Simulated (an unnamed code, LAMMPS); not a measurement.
## Which site? a vacancy of Ge in amorphous Ge (65 atoms)

Aim: make a vacancy of Ge at several sites of amorphous Ge (65 atoms), relax each, and compare their energies.

Program: the unnamed code. Level of theory: Kohn-Sham DFT, RPBE, PAW (set soft_1), plane waves. Results are calculated unless marked as measured.

**1. Starting point**

The cell holds 65 atoms: 65 Ge. Cell: a = 11.613 Å, b = 11.613 Å, c = 11.613 Å, α = 90.0°, β = 90.0°, γ = 90.0°. 65 atoms (65 Ge) placed at random at 5.01 g/cm³, melted at 3500 K for 10 ps at fixed volume with the Tersoff potential (Tersoff, Phys. Rev. B 39, 5566 (1989)). Quenched from 3500 K to 700 K at 5 K/ps and fixed volume, held 5 ps, then minimised at fixed cell.

What the set-up can't give: The quench rate of 5 K/ps is orders of magnitude faster than experiment, which tends to freeze in extra defects. The network of bonds at the start is that of the classical potential that made the cell, and needn't be the one that DFT or experiment would give. Sampling is at Γ alone, for a cell whose shortest periodic width is 12 Å.

**2. Single point at the start**

A single point comes first, to see the forces before anything moves.

The input, input.yaml:

```yaml
crystal:
  lattice:
    - [11.6126, 0.0, 0.0]
    - [0.0, 11.6126, 0.0]
    - [0.0, 0.0, 11.6126]
  atoms:
    - { symbol: Ge, position: [0.4964, 0.86399, 0.5051] }
    - { symbol: Ge, position: [0.39934, 0.45156, 0.36212] }
    - { symbol: Ge, position: [0.6435, 0.20767, 0.4852] }
    - { symbol: Ge, position: [0.2908, 0.81978, 0.50853] }
    - { symbol: Ge, position: [0.48786, 0.93515, 0.18235] }
    - { symbol: Ge, position: [0.05405, 0.21555, 0.29541] }
    - { symbol: Ge, position: [0.02263, 0.09729, 0.92126] }
    - { symbol: Ge, position: [0.51466, 0.34641, 0.05674] }
    - { symbol: Ge, position: [0.3762, 0.12365, 0.87017] }
    - { symbol: Ge, position: [0.42148, 0.45064, 0.88351] }
    - { symbol: Ge, position: [0.84277, 0.97691, 0.43788] }
    - { symbol: Ge, position: [0.18569, 0.29814, 0.14344] }
    - { symbol: Ge, position: [0.80694, 0.76308, 0.43968] }
    - { symbol: Ge, position: [0.75224, 0.33444, 0.3418] }
    - { symbol: Ge, position: [0.78175, 0.09309, 0.64043] }
    - { symbol: Ge, position: [0.33322, 0.29587, 0.73512] }
    - { symbol: Ge, position: [0.53558, 0.82368, 0.71519] }
    - { symbol: Ge, position: [0.74026, 0.04783, 0.26069] }
    - { symbol: Ge, position: [0.36489, 0.12824, 0.32894] }
    - { symbol: Ge, position: [0.94371, 0.45127, 0.97741] }
    - { symbol: Ge, position: [0.21333, 0.12983, 0.0145] }
    - { symbol: Ge, position: [0.57012, 0.17056, 0.95171] }
    - { symbol: Ge, position: [0.56402, 0.5993, 0.79903] }
    - { symbol: Ge, position: [0.65307, 0.44923, 0.18952] }
    - { symbol: Ge, position: [0.3793, 0.30573, 0.21612] }
    - { symbol: Ge, position: [0.1079, 0.66018, 0.24256] }
    - { symbol: Ge, position: [0.12886, 0.49617, 0.07697] }
    - { symbol: Ge, position: [0.86074, 0.21421, 0.20586] }
    - { symbol: Ge, position: [0.89648, 0.45991, 0.4374] }
    - { symbol: Ge, position: [0.66494, 0.4185, 0.7091] }
    - { symbol: Ge, position: [0.72405, 0.23595, 0.81792] }
    - { symbol: Ge, position: [0.10178, 0.32333, 0.67893] }
    - { symbol: Ge, position: [0.6005, 0.6916, 0.44732] }
    - { symbol: Ge, position: [0.14008, 0.07741, 0.58254] }
    - { symbol: Ge, position: [0.04212, 0.79776, 0.75479] }
    - { symbol: Ge, position: [0.73223, 0.89668, 0.73661] }
    - { symbol: Ge, position: [0.20624, 0.52905, 0.39918] }
    - { symbol: Ge, position: [0.52777, 0.59676, 0.27525] }
    - { symbol: Ge, position: [0.85869, 0.74358, 0.64729] }
    - { symbol: Ge, position: [0.55025, 0.03373, 0.37912] }
    - { symbol: Ge, position: [0.66843, 0.69082, 0.98386] }
    - { symbol: Ge, position: [0.76706, 0.87552, 0.94574] }
    - { symbol: Ge, position: [0.83946, 0.52442, 0.63612] }
    - { symbol: Ge, position: [0.99661, 0.47865, 0.76893] }
    - { symbol: Ge, position: [0.49917, 0.73492, 0.11124] }
    - { symbol: Ge, position: [0.25956, 0.57581, 0.92723] }
    - { symbol: Ge, position: [0.09448, 0.35781, 0.4575] }
    - { symbol: Ge, position: [0.99091, 0.14515, 0.71459] }
    - { symbol: Ge, position: [0.48764, 0.35235, 0.55925] }
    - { symbol: Ge, position: [0.14915, 0.82014, 0.07861] }
    - { symbol: Ge, position: [0.27057, 0.98603, 0.17772] }
    - { symbol: Ge, position: [0.20828, 0.9065, 0.67741] }
    - { symbol: Ge, position: [0.3682, 0.91075, 0.81801] }
    - { symbol: Ge, position: [0.90232, 0.62746, 0.29423] }
    - { symbol: Ge, position: [0.15133, 0.61729, 0.75243] }
    - { symbol: Ge, position: [0.87828, 0.24669, 0.98719] }
    - { symbol: Ge, position: [0.98776, 0.88679, 0.94402] }
    - { symbol: Ge, position: [0.48297, 0.57472, 0.59287] }
    - { symbol: Ge, position: [0.17418, 0.86451, 0.33958] }
    - { symbol: Ge, position: [0.32929, 0.76577, 0.97996] }
    - { symbol: Ge, position: [0.80343, 0.56587, 0.09788] }
    - { symbol: Ge, position: [0.65145, 0.01183, 0.06514] }
    - { symbol: Ge, position: [0.04654, 0.02486, 0.40196] }
    - { symbol: Ge, position: [0.28592, 0.22713, 0.51207] }
    - { symbol: Ge, position: [0.27502, 0.62373, 0.57474] }
kpoints:
  mp_grid: { grid: [1, 1, 1] }
hamiltonian:
  xc: rpbe
  pseudopotentials: { kind: paw, paw: { folder: soft_1 } }
scf:
  occupations: { method: fermi_dirac, width: 0.05 }
output:
  forces: true
```

Started as:

```bash
$ dft run input.yaml --threads 8 --pin off --max-ram 15872MiB --backend cpu --events-out ev --progress --plain --runs-dir out
```

Numbers of over 12 decimals in the logs are rounded to 6 here.

Output:

```text
Engine: dft, aarch64-unknown-linux-gnu
Pseudopotentials: kind: paw
Pseudopotential: Ge, paw, valence charge 14, recommended cutoff 420 eV (normal), soft_1/Ge.paw
[... 5 lines on functional and potentials left out ...]
Crystal: 65 atoms, lattice volume = 1565.988 Å³
Basis set: ecut = 420 eV, 30647 PW (Γ), exchange–correlation on 160×160×160 points (8 copies of the dense FFT grid, shifted against one another)
Bands: 520, of which v1, the nominal top of the filled ones, is band 455 counted from 1 (454 counted from 0)
Symmetry: 1 space group operations
Space group: P1 (ITA 1), of the structure as read, at distance tolerance 1.2e-4 Å
k-points: 1
[... 4 lines on functional and potentials left out ...]
Initial density: superposition of atomic densities (chi_scale 0.1, normalization cell)
Initial wavefunctions: pseudopotential atomic-orbital guess
Functional: x = rpbe, c = pbe(β = 0.066725)
SCF iter   1: F=—  HF=-279532.174825 eV  |F-HF|=—  |Δ(HF+E_count)|=         —  Δρ=3.10e-2  dr2=1.47e1  ethr=3.10e-3  ⟨swp⟩=6.0  Hψ=1867  notcnv=0
preconditioner: auto → LDOS  [insulator: Δε(μ)=0.249 eV  Ē_g=21.296 eV  σ=0.050 eV  W_gap=0.85  n_scr=436 (ndim 8)  ℏωp=28.3 eV  f_vac=0.046  D(μ)=7.30/eV (n_scr^D=18)  ε∞_Penn≈2.8  β→1.0]
SCF iter   2: F=—  HF=-279532.286544 eV  |F-HF|=—  |Δ(HF+E_count)|=   1.12e-1  Δρ=7.85e-3  dr2=4.01e0  ethr=1.62e-3  ⟨swp⟩=3.0  Hψ=748  notcnv=0  defer=45
SCF iter   3: F=—  HF=-279531.710566 eV  |F-HF|=—  |Δ(HF+E_count)|=   5.76e-1  Δρ=3.60e-3  dr2=6.96e-1  ethr=4.41e-4  ⟨swp⟩=5.0  Hψ=968  notcnv=0  defer=45
SCF iter   4: F=—  HF=-279531.562305 eV  |F-HF|=—  |Δ(HF+E_count)|=   1.48e-1  Δρ=9.64e-4  dr2=4.85e-2  ethr=7.64e-5  ⟨swp⟩=2.0  Hψ=640  notcnv=0  defer=45
SCF iter   5: F=—  HF=-279531.555367 eV  |F-HF|=—  |Δ(HF+E_count)|=   6.94e-3  Δρ=2.66e-4  dr2=3.04e-3  ethr=5.33e-6  ⟨swp⟩=2.0  Hψ=640  notcnv=0  defer=45
SCF iter   6: F=—  HF=-279531.556036 eV  |F-HF|=—  |Δ(HF+E_count)|=   6.69e-4  Δρ=1.02e-4  dr2=3.61e-4  ethr=3.34e-7  ⟨swp⟩=2.0  Hψ=934  notcnv=0  defer=45
SCF iter   7: F=—  HF=-279531.556321 eV  |F-HF|=—  |Δ(HF+E_count)|=   2.84e-4  Δρ=3.60e-5  dr2=4.54e-5  ethr=3.96e-8  ⟨swp⟩=2.0  Hψ=931  notcnv=0  defer=45
SCF iter   8: F=—  HF=-279531.556445 eV  |F-HF|=—  |Δ(HF+E_count)|=   1.24e-4  Δρ=1.24e-5  dr2=5.10e-6  ethr=4.99e-9  ⟨swp⟩=2.0  Hψ=906  notcnv=0  defer=45
SCF iter   9: F=—  HF=-279531.556448 eV  |F-HF|=—  |Δ(HF+E_count)|=   3.00e-6  Δρ=4.73e-6  dr2=7.50e-7  ethr=5.60e-10  ⟨swp⟩=2.0  Hψ=717  notcnv=0  defer=45
SCF iter  10: F=—  HF=-279531.556448 eV  |F-HF|=—  |Δ(HF+E_count)|=   5.08e-7  Δρ=1.83e-6  dr2=1.01e-7  ethr=8.24e-11  ⟨swp⟩=2.0  Hψ=658  notcnv=0  defer=45
SCF iter  11: F=-279531.556448 eV  HF=-279531.556448 eV  |F-HF|=4.02e-9  |Δ(HF+E_count)|=   9.54e-8  Δρ=6.93e-7  dr2=1.47e-8  ethr=1.10e-11  ⟨swp⟩=4.0  Hψ=1523  notcnv=0
SCF 1 converged in 11 iterations: F = -279531.556448 eV  dr2 = 1.47e-8
  greatest PAW one-centre occupation: 0.998 electrons in one spin orbital (limit 2), on the Ge atom at site 57 (counted from 0), in its partial waves of l = 2
SCF converged after 11 iterations
Free energy (F): -279531.556448 eV
Harris-Foulkes:  -279531.556448 eV  (|F-HF|=4.02e-9)
Internal energy: -279531.449937 eV  (E = F + TS)
E sigma→0 (E₀):  -279531.503193 eV
Entropy (-TS):   -0.106511 eV (-1.639 meV/atom)
Fermi energy:    7.704669 eV
--- Per-component energies (eV) ---
  E_band       = -10260.621906
  E_kinetic    = 5981.332301
  E_local      = -152311.910128  (includes V_loc(G=0)·N_el)
  E_nonlocal   = 14034.757490
  E_hartree    = 72460.767179
  E_xc         = -4647.938875
  E_vxc        = -4200.129568  (∫ρ·V_xc dr)
  E_paw        = -131132.346812  (= ΣΔE_a)
  E_vpaw       = -18686.206276  (= ΣTr[D̂ρ^β])
  E_aug_tail   = 0.001055  (compensation charges beyond the density's cutoff)
  E_ewald      = -83904.288402
  E_core_change = -11.823745  (= ΣΔE_core)
  E_smearing   = -0.106511  (= −TS)
  E_closure    = 0.000000  (closes the sum)
  Σ components = -279531.556448   (vs F -279531.556448, Δ=0.00e0)
--- Forces (eV/Å), atoms counted from 1 ---
  atom   1  Ge     0.14570568     0.16058662    -0.00070591
  atom   2  Ge    -0.07606832     0.42268448     0.09152113
  atom   3  Ge    -0.18522936    -0.02391058     0.30735605
  atom   4  Ge     0.35227970     0.12180410    -0.40100836
  atom   5  Ge    -0.29527412    -0.24821053    -0.14045774
  atom   6  Ge     0.07204092    -0.13375514     0.02841326
  atom   7  Ge    -0.20273154    -0.06110687    -0.05861686
  atom   8  Ge     0.02841581     0.21968952    -0.00293665
  atom   9  Ge    -0.05205655    -0.38137704     0.10211609
  atom  10  Ge     0.37523586    -0.05157799    -0.13773095
  atom  11  Ge    -0.10000652    -0.36236939    -0.18251970
  atom  12  Ge    -0.05527688     0.15925561    -0.01449524
  atom  13  Ge     0.31702199     0.16215921    -0.06906859
  atom  14  Ge    -0.31062076     0.28581494    -0.08595544
[...]
atom  64  Ge    -0.18601784     0.00119336    -0.38793564
  atom  65  Ge    -0.28899302    -0.30709210    -0.09863375
  max |Σ_I F_I| component: 5.06e-6 eV/Å
```

Elapsed: 16 s, on 8 threads of Arm Neoverse V1, shared host; peak memory 2.3 GiB.

The column dr2 measures how far the density is from self-consistency, as an energy; F and HF (Harris–Foulkes) agree once it is small.

The r.m.s. force at the start is 0.22 eV/Å.

**3. Relaxation**

With the cell held, the atoms are moved downhill towards a nearby minimum.

The input, input.yaml:

```yaml
crystal:
  lattice:
    - [11.6126, 0.0, 0.0]
    - [0.0, 11.6126, 0.0]
    - [0.0, 0.0, 11.6126]
  atoms:
    [... the 65 atom lines of step 2 ...]
kpoints:
  mp_grid: { grid: [1, 1, 1] }
hamiltonian:
  xc: rpbe
  pseudopotentials: { kind: paw, paw: { folder: soft_1 } }
scf:
  occupations: { method: fermi_dirac, width: 0.05 }
output:
  forces: true
relax:
  f_tol: 0.05
  max_steps: 120
```

Output:

```text
[...]
Crystal: 65 atoms, lattice volume = 1565.988 Å³
Basis set: ecut = 420 eV, 30647 PW (Γ), exchange–correlation on 160×160×160 points (8 copies of the dense FFT grid, shifted against one another)
Bands: 546, of which v1, the nominal top of the filled ones, is band 455 counted from 1 (454 counted from 0)
Symmetry: 1 space group operations
[...]
k-points: 1
[...]
SCF iter   1: F=—  HF=-279532.174043 eV  |F-HF|=—  |Δ(HF+E_count)|=         —  Δρ=3.10e-2  dr2=1.47e1  ethr=3.10e-3  ⟨swp⟩=6.0  Hψ=1941  notcnv=0
[...]
SCF iter   8: F=-279531.556445 eV  HF=-279531.556445 eV  |F-HF|=4.71e-7  |Δ(HF+E_count)|=   2.19e-5  Δρ=1.24e-5  dr2=5.09e-6  ethr=4.97e-9  ⟨swp⟩=3.0  Hψ=1453  notcnv=0
SCF 1 converged in 8 iterations: F = -279531.556445 eV  dr2 = 5.09e-6
[...]
relax step   1: F+E_penalty+E_count = -279531.55644533 eV  Δ(F+E_penalty+E_count) = +0.000e0 eV  max|allowed force component| = 6.804e-1 eV/Å  Δτ_max = 0.0000 Å  (8 SCF iters, dr2 threshold 6.25e-5 eV, accepted)
[...]
relax step   2: F+E_penalty+E_count = -279532.37534893 eV  Δ(F+E_penalty+E_count) = -8.189e-1 eV  max|allowed force component| = 3.244e-1 eV/Å  Δτ_max = 0.1927 Å  (6 SCF iters, dr2 threshold 2.89e-5 eV, accepted)
[...]
relax step   3: F+E_penalty+E_count = -279532.50341641 eV  Δ(F+E_penalty+E_count) = -1.281e-1 eV  max|allowed force component| = 1.447e-1 eV/Å  Δτ_max = 0.0718 Å  (6 SCF iters, dr2 threshold 6.58e-6 eV, accepted)
relax step   4: F+E_penalty+E_count = -279532.59548257 eV  Δ(F+E_penalty+E_count) = -9.207e-2 eV  max|allowed force component| = 1.865e-1 eV/Å  Δτ_max = 0.2000 Å  (7 SCF iters, dr2 threshold 4.17e-6 eV, accepted)
relax step   5: F+E_penalty+E_count = -279532.70829725 eV  Δ(F+E_penalty+E_count) = -1.128e-1 eV  max|allowed force component| = 3.336e-1 eV/Å  Δτ_max = 0.1960 Å  (7 SCF iters, dr2 threshold 6.92e-6 eV, accepted)
relax step   6: F+E_penalty+E_count = -279532.84624742 eV  Δ(F+E_penalty+E_count) = -1.380e-1 eV  max|allowed force component| = 2.747e-1 eV/Å  Δτ_max = 0.1947 Å  (6 SCF iters, dr2 threshold 1.00e-4 eV, accepted)
relax step   7: F+E_penalty+E_count = -279532.96900739 eV  Δ(F+E_penalty+E_count) = -1.228e-1 eV  max|allowed force component| = 2.366e-1 eV/Å  Δτ_max = 0.1949 Å  (6 SCF iters, dr2 threshold 5.12e-5 eV, accepted)
relax step   8: F+E_penalty+E_count = -279533.05990919 eV  Δ(F+E_penalty+E_count) = -9.090e-2 eV  max|allowed force component| = 1.077e-1 eV/Å  Δτ_max = 0.2000 Å  (6 SCF iters, dr2 threshold 3.79e-5 eV, accepted)
relax step   9: F+E_penalty+E_count = -279533.07919216 eV  Δ(F+E_penalty+E_count) = -1.928e-2 eV  max|allowed force component| = 8.955e-2 eV/Å  Δτ_max = 0.1396 Å  (8 SCF iters, accepted)
relax step  10: F+E_penalty+E_count = -279533.09526531 eV  Δ(F+E_penalty+E_count) = -1.607e-2 eV  max|allowed force component| = 7.870e-2 eV/Å  Δτ_max = 0.0528 Å  (8 SCF iters, accepted)
relax step  11: F+E_penalty+E_count = -279533.09823196 eV  Δ(F+E_penalty+E_count) = -2.967e-3 eV  max|allowed force component| = 3.282e-2 eV/Å  Δτ_max = 0.0206 Å  (6 SCF iters, dr2 threshold 4.28e-6 eV, accepted)
[...]
relax step  12: F+E_penalty+E_count = -279533.09823218 eV  Δ(F+E_penalty+E_count) = -2.195e-7 eV  max|allowed force component| = 3.278e-2 eV/Å  Δτ_max = 0.0000 Å  (3 SCF iters, accepted)
SCF converged after 3 iterations
Free energy (F): -279533.098232 eV
[...]
Internal energy: -279533.044660 eV  (E = F + TS)
E sigma→0 (E₀):  -279533.071446 eV
Entropy (-TS):   -0.053572 eV (-0.824 meV/atom)
Fermi energy:    7.682026 eV
[...]
--- Forces (eV/Å), atoms counted from 1 ---
  atom   1  Ge     0.00590099     0.00388642    -0.00482188
  atom   2  Ge    -0.00612276    -0.00746231    -0.00444424
  atom   3  Ge     0.01573782    -0.01999849    -0.01113919
  atom   4  Ge    -0.01537933    -0.00096300    -0.00232711
  atom   5  Ge    -0.00137807     0.00753907    -0.00372395
  atom   6  Ge     0.00044475     0.01726496     0.00337339
  atom   7  Ge     0.00654834    -0.00359613    -0.00256885
  atom   8  Ge    -0.01218676    -0.00267571     0.00662126
  atom   9  Ge    -0.00222758    -0.00352131    -0.00352390
  atom  10  Ge     0.00444231    -0.00643528     0.00552402
  atom  11  Ge     0.00224535     0.00115618     0.00276716
  atom  12  Ge     0.00094957    -0.00502056    -0.00338085
  atom  13  Ge     0.00450845    -0.00092668    -0.00292840
  atom  14  Ge     0.00174109     0.00736221    -0.00524584
[...]
atom  64  Ge    -0.01099531    -0.01182912    -0.00831351
  atom  65  Ge    -0.00983241    -0.00767812    -0.00940803
  max |Σ_I F_I| component: 2.64e-5 eV/Å
--- Relaxed structure (12 steps of the walk, 12 accepted, 0 SCFs on fresh bases) ---
  F+E_penalty+E_count = -279533.09823218 eV   max|allowed force component| = 3.278e-2 eV/Å
  atoms:
    - { symbol: Ge, position: [0.503944, 0.888378, 0.477705] }
    - { symbol: Ge, position: [0.403936, 0.440663, 0.369777] }
    - { symbol: Ge, position: [0.626629, 0.205760, 0.504841] }
    - { symbol: Ge, position: [0.296727, 0.833027, 0.489116] }
[...]
- { symbol: Ge, position: [0.296767, 0.639087, 0.591117] }
```

It took 2.2 min on 8 threads; peak memory 2.3 GiB.

The relaxation converged after 12 steps, 1.54 eV below its start, with a largest force component of 0.033 eV/Å.

**4. Single point at the relaxed geometry**

The electronic structure is read at the final geometry, in a run of its own.

The input, input.yaml:

```yaml
crystal:
  lattice:
    - [11.6126, 0.0, 0.0]
    - [0.0, 11.6126, 0.0]
    - [0.0, 0.0, 11.6126]
  atoms:
    - { symbol: Ge, position: [0.50394, 0.88838, 0.47771] }
    - { symbol: Ge, position: [0.40394, 0.44066, 0.36978] }
    - { symbol: Ge, position: [0.62663, 0.20576, 0.50484] }
    - { symbol: Ge, position: [0.29673, 0.83303, 0.48912] }
    - { symbol: Ge, position: [0.48626, 0.92532, 0.17444] }
    - { symbol: Ge, position: [0.06087, 0.21418, 0.30183] }
    [... 53 atom lines left out ...]
    - { symbol: Ge, position: [0.32919, 0.78742, 0.99188] }
    - { symbol: Ge, position: [0.80438, 0.55704, 0.09895] }
    - { symbol: Ge, position: [0.64609, 0.99437, 0.0479] }
    - { symbol: Ge, position: [0.04145, 0.01478, 0.39071] }
    - { symbol: Ge, position: [0.27287, 0.23269, 0.50338] }
    - { symbol: Ge, position: [0.29677, 0.63909, 0.59112] }
kpoints:
  mp_grid: { grid: [1, 1, 1] }
hamiltonian:
  xc: rpbe
  pseudopotentials: { kind: paw, paw: { folder: soft_1 } }
scf:
  occupations: { method: fermi_dirac, width: 0.05 }
output:
  forces: true
  stress: true
  populations: true
  dos:
    method: { smearing: { sigma: 0.15 } }
    de: 0.1
    projected: { site_lists: { Ge: [Ge] } }
  eigenvalues: true
  write_density: true
  write_potential: true
  volumetric_format: npy
  elf: true
```

Output:

```text
[...]
Crystal: 65 atoms, lattice volume = 1565.988 Å³
Basis set: ecut = 420 eV, 30647 PW (Γ), exchange–correlation on 160×160×160 points (8 copies of the dense FFT grid, shifted against one another)
Bands: 546, of which v1, the nominal top of the filled ones, is band 455 counted from 1 (454 counted from 0)
Symmetry: 1 space group operations
[...]
k-points: 1
[...]
SCF iter   1: F=—  HF=-279533.642903 eV  |F-HF|=—  |Δ(HF+E_count)|=         —  Δρ=3.07e-2  dr2=1.42e1  ethr=3.10e-3  ⟨swp⟩=6.0  Hψ=1935  notcnv=0
[...]
SCF iter  11: F=-279533.098232 eV  HF=-279533.098232 eV  |F-HF|=5.05e-8  |Δ(HF+E_count)|=   5.05e-7  Δρ=1.57e-6  dr2=5.90e-8  ethr=1.10e-11  ⟨swp⟩=12.0  Hψ=3870  notcnv=0
SCF 1 converged in 11 iterations: F = -279533.098232 eV  dr2 = 5.90e-8
[...]
SCF converged after 11 iterations
Free energy (F): -279533.098232 eV
[...]
Internal energy: -279533.044653 eV  (E = F + TS)
E sigma→0 (E₀):  -279533.071443 eV
Entropy (-TS):   -0.053579 eV (-0.824 meV/atom)
Fermi energy:    7.681982 eV
[...]
--- Forces (eV/Å), atoms counted from 1 ---
  atom   1  Ge     0.00663265     0.00386196    -0.00511278
  atom   2  Ge    -0.00681931    -0.00738100    -0.00470638
  atom   3  Ge     0.01600211    -0.01998088    -0.01136699
  atom   4  Ge    -0.01630951    -0.00098157    -0.00288512
  atom   5  Ge    -0.00136863     0.00769836    -0.00341618
  atom   6  Ge     0.00056457     0.01786411     0.00318748
  atom   7  Ge     0.00604617    -0.00372550    -0.00217619
  atom   8  Ge    -0.01195572    -0.00222885     0.00655886
  atom   9  Ge    -0.00252583    -0.00422438    -0.00363092
  atom  10  Ge     0.00422305    -0.00683997     0.00574050
  atom  11  Ge     0.00271724     0.00185427     0.00309914
  atom  12  Ge     0.00107682    -0.00506174    -0.00315407
  atom  13  Ge     0.00442135    -0.00176210    -0.00263146
  atom  14  Ge     0.00140297     0.00760700    -0.00471114
[...]
atom  64  Ge    -0.01129698    -0.01164196    -0.00807571
  atom  65  Ge    -0.01013323    -0.00788956    -0.00990797
  max |Σ_I F_I| component: 2.62e-5 eV/Å
--- Stress (GPa, compression-positive) ---
        1.825866      -0.183381      -0.346399
       -0.183381       3.574757      -0.136465
       -0.346399      -0.136465       0.676052
  P = ⅓ Tr σ = 2.0256 GPa (20.256 kbar)
--- Band table (eV) ---
[...]
--- Löwdin populations: 65 sites ---
  site symbol       q [e]
     0     Ge     13.9762
     1     Ge     13.9318
     2     Ge     13.9612
[...]
64     Ge     13.9647
  spilling = 0.002178 (of n_electrons = 910.000000)
```

Elapsed: 28 s, on 8 threads; peak memory 2.4 GiB; 3.4 min of CPU time.

Numbers from this run:

```yaml
free_energy: -279533.0982 eV
free_energy_per_atom: -4300.5092 eV/atom
scf_cycles: 11
pressure: 2.026 GPa
r_m_s_force_component: 0.00851 eV/Å
longest_force: 0.04091 eV/Å
fermi_energy: 7.682 eV
spacing_of_highest_filled_and_lowest_empty_level: 0.2895 eV
levels_partly_filled_by_over_2_per_cent: 3
spilling_of_the_projection: 0.002178
```

(Continued in part 2 of 3.)

[Logs are printed without paths, hosts, clocks, repeated set-up lines and the standing remarks that a program may print on its own settings, such as how far it seeks lower states.]

[Hosts, paths, dates, database ids (printed as entryN), source tags and the programs' standing remarks are cut or masked in the printed files.]
